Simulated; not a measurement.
**Magnetic state of SrFeO3 from several starts**

Aim: find out whether SrFeO3 carries moments, and which collinear order costs least.

Method: PBE with U = 4.5 eV on Fe d; plane-wave spin-polarised DFT, collinear, default PAW files, self-consistent single point.

**What experiment says.**

For SrFeO3, cubic perovskite (floating-zone crystal annealed at 5 kbar oxygen, 2 K), “Neutron diffraction study of spin and charge ordering in SrFeO(3-delta)” (2012, arxiv:1207.0921) gives, by single-crystal neutron diffraction: moment (ordered Fe4+ moment in helical phase I) 2.96 ± 0.012 μB.

Report form: the programs' logs are mostly left out.

**1. Starting point**

The structure is cubic, space group Pm-3m (No. 221). Conventional cell: a = 3.829 Å, b = 3.829 Å, c = 3.829 Å, α = 90.00°, β = 90.00°, γ = 90.00°. Sr has 12 O at 2.71 Å nearest. Nearest to Fe lie 6 O at 1.91 Å. Nearest to O lie 2 Fe at 1.91 Å and 4 Sr at 2.71 Å. Farther neighbours and most contacts between anions are not listed.

**2. Run 1 (ferro +)**

A self-consistent run from these starting moments shows which magnetic state they lead to.

All moments start parallel, the simplest order.

The input, input.yaml:

```yaml
crystal:
  lattice:
    - [3.8288137933, 0.0, 0.0]
    - [0.0, 3.8288137933, 0.0]
    - [0.0, 0.0, 3.8288137933]
  atoms:
    - { symbol: Sr, position: [0.0, 0.0, 0.0] }
    - { symbol: Fe, position: [0.5, 0.5, 0.5], spin: 4.0 }
    - { symbol: O, position: [0.0, 0.5, 0.5] }
    - { symbol: O, position: [0.5, 0.0, 0.5] }
    - { symbol: O, position: [0.5, 0.5, 0.0] }
magnetization:
  spin_polarized: true
kpoints:
  mp_grid: { grid: [8, 8, 8] }
hamiltonian:
  xc: pbe
  hubbard: { sites: [{ species: Fe, l: d, u_eff: 4.5 }] }
scf:
  occupations: { method: fermi_dirac, width: 0.02 }
checkpoint:
  write: ground.run
  compress: false
  write_wavefunctions: false
  write_every: 100000
```

Launch:

```
dft run input.yaml --threads 4 --pin off --max-ram 8192MiB --backend cpu --events-out ev --progress --plain --runs-dir out
```

Run time: 2.5 s. Hardware: 4 threads of Arm Neoverse V2, shared host; peak memory 0.42 GiB; 8.8 s of CPU time.

Site moment by atom:

```tsv
atom	site moment (μB)
Sr1	0.01
Fe2	3.43
O3	0.06
O4	0.06
O5	0.06
```

The run ends ferromagnetic, with moments up to 3.43 μB.

**3. Order 2, typed as antiferro q=(1/2,1/2,1/2) +−**

Wavevectors q are in fractions of the reciprocal vectors of the first cell as typed.

Opposed moments come next; the k mesh has the same density, so that energies compare.

To compare like with like, the orbital state of the lowest run so far is carried over.

This order needs a doubled cell of 10 atoms.

The input, input.yaml:

```yaml
crystal:
  lattice:
    - [7.6576275866, 0.0, 0.0]
    - [3.8288137933, 3.8288137933, 0.0]
    - [3.8288137933, 0.0, 3.8288137933]
  atoms:
    - { symbol: Sr, position: [0.0, 0.0, 0.0] }
    - { symbol: Sr, position: [0.5, 0.0, 0.0] }
    - { symbol: Fe, position: [0.75, 0.5, 0.5], spin: 4.0 }
    - { symbol: Fe, position: [0.25, 0.5, 0.5], spin: -4.0 }
    - { symbol: O, position: [0.5, 0.5, 0.5] }
    - { symbol: O, position: [0.0, 0.5, 0.5] }
    - { symbol: O, position: [0.0, 0.0, 0.5] }
    - { symbol: O, position: [0.5, 0.0, 0.5] }
    - { symbol: O, position: [0.0, 0.5, 0.0] }
    - { symbol: O, position: [0.5, 0.5, 0.0] }
magnetization:
  spin_polarized: true
kpoints:
  mp_grid: { grid: [4, 8, 8] }
hamiltonian:
  xc: pbe
  hubbard:
    occupation_matrices:
      a1_more:
        matrix:
          - [0.8771, 0.0, 0.0, 0.0, 0.0]
          - [0.0, 0.9971, 0.0, 0.0, 0.0]
          - [0.0, 0.0, 0.9971, 0.0, 0.0]
          - [0.0, 0.0, 0.0, 0.8771, 0.0]
          - [0.0, 0.0, 0.0, 0.0, 0.9971]
      a1_less:
        matrix:
          - [0.2988, 0.0, 0.0, 0.0, 0.0]
          - [0.0, 0.1746, 0.0, 0.0, 0.0]
          - [0.0, 0.0, 0.1746, 0.0, 0.0]
          - [0.0, 0.0, 0.0, 0.2988, 0.0]
          - [0.0, 0.0, 0.0, 0.0, 0.1746]
    sites:
      - { site: 2, l: d, u_eff: 4.5, starting_ns: [{ spin: up, occupation_matrix: a1_more }, { spin: down, occupation_matrix: a1_less }] }
      - { site: 3, l: d, u_eff: 4.5, starting_ns: [{ spin: up, occupation_matrix: a1_less }, { spin: down, occupation_matrix: a1_more }] }
scf:
  occupations: { method: fermi_dirac, width: 0.02 }
  lower_state_search: "off"
checkpoint:
  write: ground.run
  compress: false
  write_wavefunctions: false
  write_every: 100000
```

It took 3.2 s on 4 threads; peak memory 0.63 GiB.

Site moment by atom:

```tsv
atom	site moment (μB)
Sr1	0.00
Sr2	0.00
Fe3	3.30
Fe4	-3.30
O5	0.00
O6	0.00
O7	0.00
O8	0.00
O9	0.00
O10	0.00
```

The run ends antiferromagnetic, with moments up to 3.30 μB, 69.6 meV an atom above the first run in free energy.

**4. Run 3 (antiferro q=(0,1/2,1/2) +−)**

The density is converged from the given moments; the state reached depends on that start.

To compare like with like, the orbital state of the lowest run so far is carried over.

This order needs a doubled cell of 10 atoms.

This run holds the same structure in another cell (a 7.658 → 3.829 Å, b 5.415 → 7.658 Å, α 60.0 → 45.0°, β 45.0 → 90.0°, γ 45.0 → 90.0°).

input.yaml, the sections that differ from step 3:

```yaml
crystal:
  lattice:
    - [3.8288137933, 0.0, 0.0]
    - [0.0, 7.6576275866, 0.0]
    - [0.0, 3.8288137933, 3.8288137933]
  atoms:
    - { symbol: Sr, position: [0.0, 0.0, 0.0] }
    - { symbol: Sr, position: [0.0, 0.5, 0.0] }
    - { symbol: Fe, position: [0.5, 0.0, 0.5], spin: 4.0 }
    - { symbol: Fe, position: [0.5, 0.5, 0.5], spin: -4.0 }
    - { symbol: O, position: [0.0, 0.0, 0.5] }
    - { symbol: O, position: [0.0, 0.5, 0.5] }
    - { symbol: O, position: [0.5, 0.75, 0.5] }
    - { symbol: O, position: [0.5, 0.25, 0.5] }
    - { symbol: O, position: [0.5, 0.25, 0.0] }
    - { symbol: O, position: [0.5, 0.75, 0.0] }
kpoints:
  mp_grid: { grid: [8, 4, 8] }
# magnetization, hamiltonian, scf, checkpoint: as in step 3
```

Run time: 7.2 s. Hardware: 4 threads; peak memory 0.79 GiB; 28 s of CPU time.

Site moment by atom:

```tsv
atom	site moment (μB)
Sr1	0.00
Sr2	0.00
Fe3	3.34
Fe4	-3.34
O5	0.03
O6	-0.03
O7	0.00
O8	0.00
O9	0.00
O10	0.00
```

The run ends antiferromagnetic, with moments up to 3.34 μB, 36.4 meV an atom above the first run in free energy.

**5. Start 4: antiferro q=(0,0,1/2) +−**

The shells start from the occupation matrices of the lowest run so far, in the hope that the orders share one orbital state.

The cell is doubled to 10 atoms to hold this order.

This run holds the same structure in another cell (b 7.658 → 3.829 Å, c 5.415 → 7.658 Å, α 45.0 → 90.0°).

input.yaml, the sections that differ from step 4:

```yaml
crystal:
  lattice:
    - [3.8288137933, 0.0, 0.0]
    - [0.0, 3.8288137933, 0.0]
    - [0.0, 0.0, 7.6576275866]
  atoms:
    - { symbol: Sr, position: [0.0, 0.0, 0.0] }
    - { symbol: Sr, position: [0.0, 0.0, 0.5] }
    - { symbol: Fe, position: [0.5, 0.5, 0.25], spin: 4.0 }
    - { symbol: Fe, position: [0.5, 0.5, 0.75], spin: -4.0 }
    - { symbol: O, position: [0.0, 0.5, 0.25] }
    - { symbol: O, position: [0.0, 0.5, 0.75] }
    - { symbol: O, position: [0.5, 0.0, 0.25] }
    - { symbol: O, position: [0.5, 0.0, 0.75] }
    - { symbol: O, position: [0.5, 0.5, 0.0] }
    - { symbol: O, position: [0.5, 0.5, 0.5] }
kpoints:
  mp_grid: { grid: [8, 8, 4] }
# magnetization, hamiltonian, scf, checkpoint: as in step 4
```

It took 6.5 s on 4 threads; peak memory 0.77 GiB.

The run ends antiferromagnetic, with moments up to 3.37 μB, 17.3 meV an atom above the first run in free energy.

**6. The states side by side**

Lowest of the starts tried; no proof of the ground state. Ranking, by row:

```tsv
typed order	final state	order kept	energy over the lowest (meV an atom)	energy (meV a magnetic atom)	largest moment (μB)	net moment (μB a cell)	atoms
ferro +	ferromagnetic	yes	0	0	3.43	4	5
antiferro q=(0,0,1/2) +-	antiferromagnetic	yes	17.33	86.63	3.373	0	10
antiferro q=(0,1/2,1/2) +-	antiferromagnetic	yes	36.45	182.2	3.335	0	10
antiferro q=(1/2,1/2,1/2) +-	antiferromagnetic	yes	69.64	348.2	3.301	0	10
```

**7. Do the couplings give these energies?**

Couplings from a run on the lowest state (constrained moments), the nearest shells, then any above a tenth of the largest J:

```tsv
pair	distance (Å)	mean J (meV)	range within the shell (meV)
Fe–Fe	3.83	20.6	0
Fe–Fe	5.41	-1.62	0
Fe–Fe	6.63	0.0794	0
Fe–Fe	7.66	2.73	0
Fe–Fe	8.56	-0.194	0
Fe–Fe	9.38	0.0130	0
```

With E = −Σ J e·e over ordered pairs, summed pair by pair out to 10.83 Å, the orders cost (meV a magnetic atom):

```tsv
typed order	self-consistent	from the couplings
ferro +	0.0	0.0
antiferro q=(0,0,1/2) +-	86.6	55.0
antiferro q=(0,1/2,1/2) +-	182.2	133.0
antiferro q=(1/2,1/2,1/2) +-	348.2	239.0
```

**8. Summary of results**

```yaml
lowest_state_found: ferromagnetic (typed ferro +)
largest_site_moment_in_that_state: 3.43 μB
net_moment_a_cell_in_that_state: 4 μB
next_state: antiferromagnetic, 86.6 meV a magnetic atom higher
```

**Reading.** Of the runs that finished, the ferromagnetic state from the start «ferro +» lies lowest, with moments up to 3.43 μB, 87 meV a magnetic atom below the next, an antiferromagnetic state. The moments on Fe change by no more than 4 % between the orders, so they keep their size. The couplings rank the orders as the self-consistent runs do; the largest miss is 109 meV, on an order at 348 meV.

To bear in mind: Only free energies at a smearing of 0.02 eV are compared; with states at the Fermi level the differences shift at zero width. Only 4 distinct end states were reached, which is no proof of the ground state: further patterns and wavevectors are not in the ranking. Computed site moments are spin alone, inside a sphere; measured ones hold the orbital part as well. The cell is a computed entry of a database, at its computed volume; whether it is the phase that this substance takes at low temperature was not checked, so the results belong to this structure alone.

Computed beside measured:

| quantity | measured | PBE with U = 4.5 eV on Fe d |
| --- | --- | --- |
| moment (Fe) (μB) | 2.96 | 3.43 (+15.9 %) |

Measured values from arxiv:1207.0921 (2012).

Verdict: The moment is off by +15.9 %. No cell relaxation is part of this session.

[Logs and program files are shortened in this print: banners, set-up blocks, solver, clock and traceback lines can be left out without a mark of their own.]

[Logs are printed without paths, hosts, clocks, repeated set-up lines and the standing remarks that a program may print on its own settings, such as how far it seeks lower states.]

[Hosts, paths, dates, database ids (printed as entryN), source tags and the programs' standing remarks are cut or masked in the printed files.]

[Where a cell is said to come from a database of computed structures, the database is the Materials Project.]
